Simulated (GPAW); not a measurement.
TiO2 (C2/m), treated twice.

```cif
data_structure
_symmetry_space_group_name_H-M 'P 1'
_symmetry_Int_Tables_number 1
_cell_length_a 6.4354
_cell_length_b 6.4354
_cell_length_c 6.6162
_cell_angle_alpha 106.182
_cell_angle_beta 106.182
_cell_angle_gamma 34.036
_cell_volume 146.71
loop_
_atom_site_label
_atom_site_type_symbol
_atom_site_fract_x
_atom_site_fract_y
_atom_site_fract_z
_atom_site_occupancy
Ti1 Ti 0.80471 0.80471 0.71624 1
Ti2 Ti 0.09993 0.09993 0.71040 1
Ti3 Ti 0.19529 0.19529 0.28376 1
Ti4 Ti 0.90007 0.90007 0.28960 1
O5 O 0.05835 0.05835 0.36998 1
O6 O 0.63807 0.63807 0.70660 1
O7 O 0.13281 0.13281 0.00471 1
O8 O 0.94165 0.94165 0.63002 1
O9 O 0.73651 0.73651 0.34750 1
O10 O 0.86719 0.86719 0.99529 1
O11 O 0.26349 0.26349 0.65250 1
O12 O 0.36193 0.36193 0.29340 1
```

The cell and positions are those that the Materials Project relaxed with its own functionals (PBE, PBE+U or r2SCAN), kept fixed. This is not the form that TiO2 usually takes at ambient conditions.

The first (GPAW, G0W0 on LDA, PAW, 4×4×2 mesh, 229 bands, screening to 78 eV, Godby-Needs plasmon pole) moved the gap on the mesh from 2.68 eV to 4.73 eV.

Q: What gap does the second give (GPAW, one-shot HSE06 on LDA, PAW, 4×4×2 mesh, static)?

5.32 eV, that is +0.59 eV from the first. A hybrid holds a fixed share of exchange, and no screening is computed.

The 4×4×2 mesh is coarse for this cell, which bears on the long-range parts of exchange and screening.

Wall times in the study that this comes from, which may hold more runs than are used here (GPAW, TiO2, 12 atoms, cutoff 600 eV), all on 4 MPI ranks of Intel Xeon 6975P-C (Granite Rapids), shared host:

| run | level | k-mesh | bands | screening cutoff | frequencies | wall time |
| --- | --- | --- | --- | --- | --- | --- |
| SCF | LDA | 6×6×4 | – | – | – | 2.4 min |
| states at fixed density | LDA | 4×4×2 | 503 | – | – | 4.7 min |
| G0W0 | LDA | 4×4×2 | 229 | 78 eV | plasmon pole | 7.1 min |
| hybrid levels | HSE06 on LDA | 4×4×2 | – | – | – | 9 s |

Each time is that of one step. Some steps read the files of earlier runs, which need not all be listed here.

[Paths, hosts, dates, memory and timing lines, banners, echoed tables and standing remarks are left out of the program output.]

[Logs are printed without paths, hosts, clocks, repeated set-up lines and the standing remarks that a program may print on its own settings, such as how far it seeks lower states.]

[Runs of the session that timed out or met a known fault of the program may be left out.]

[Hosts, paths, dates, database ids (printed as entryN), source tags and the programs' standing remarks are cut or masked in the printed files.]
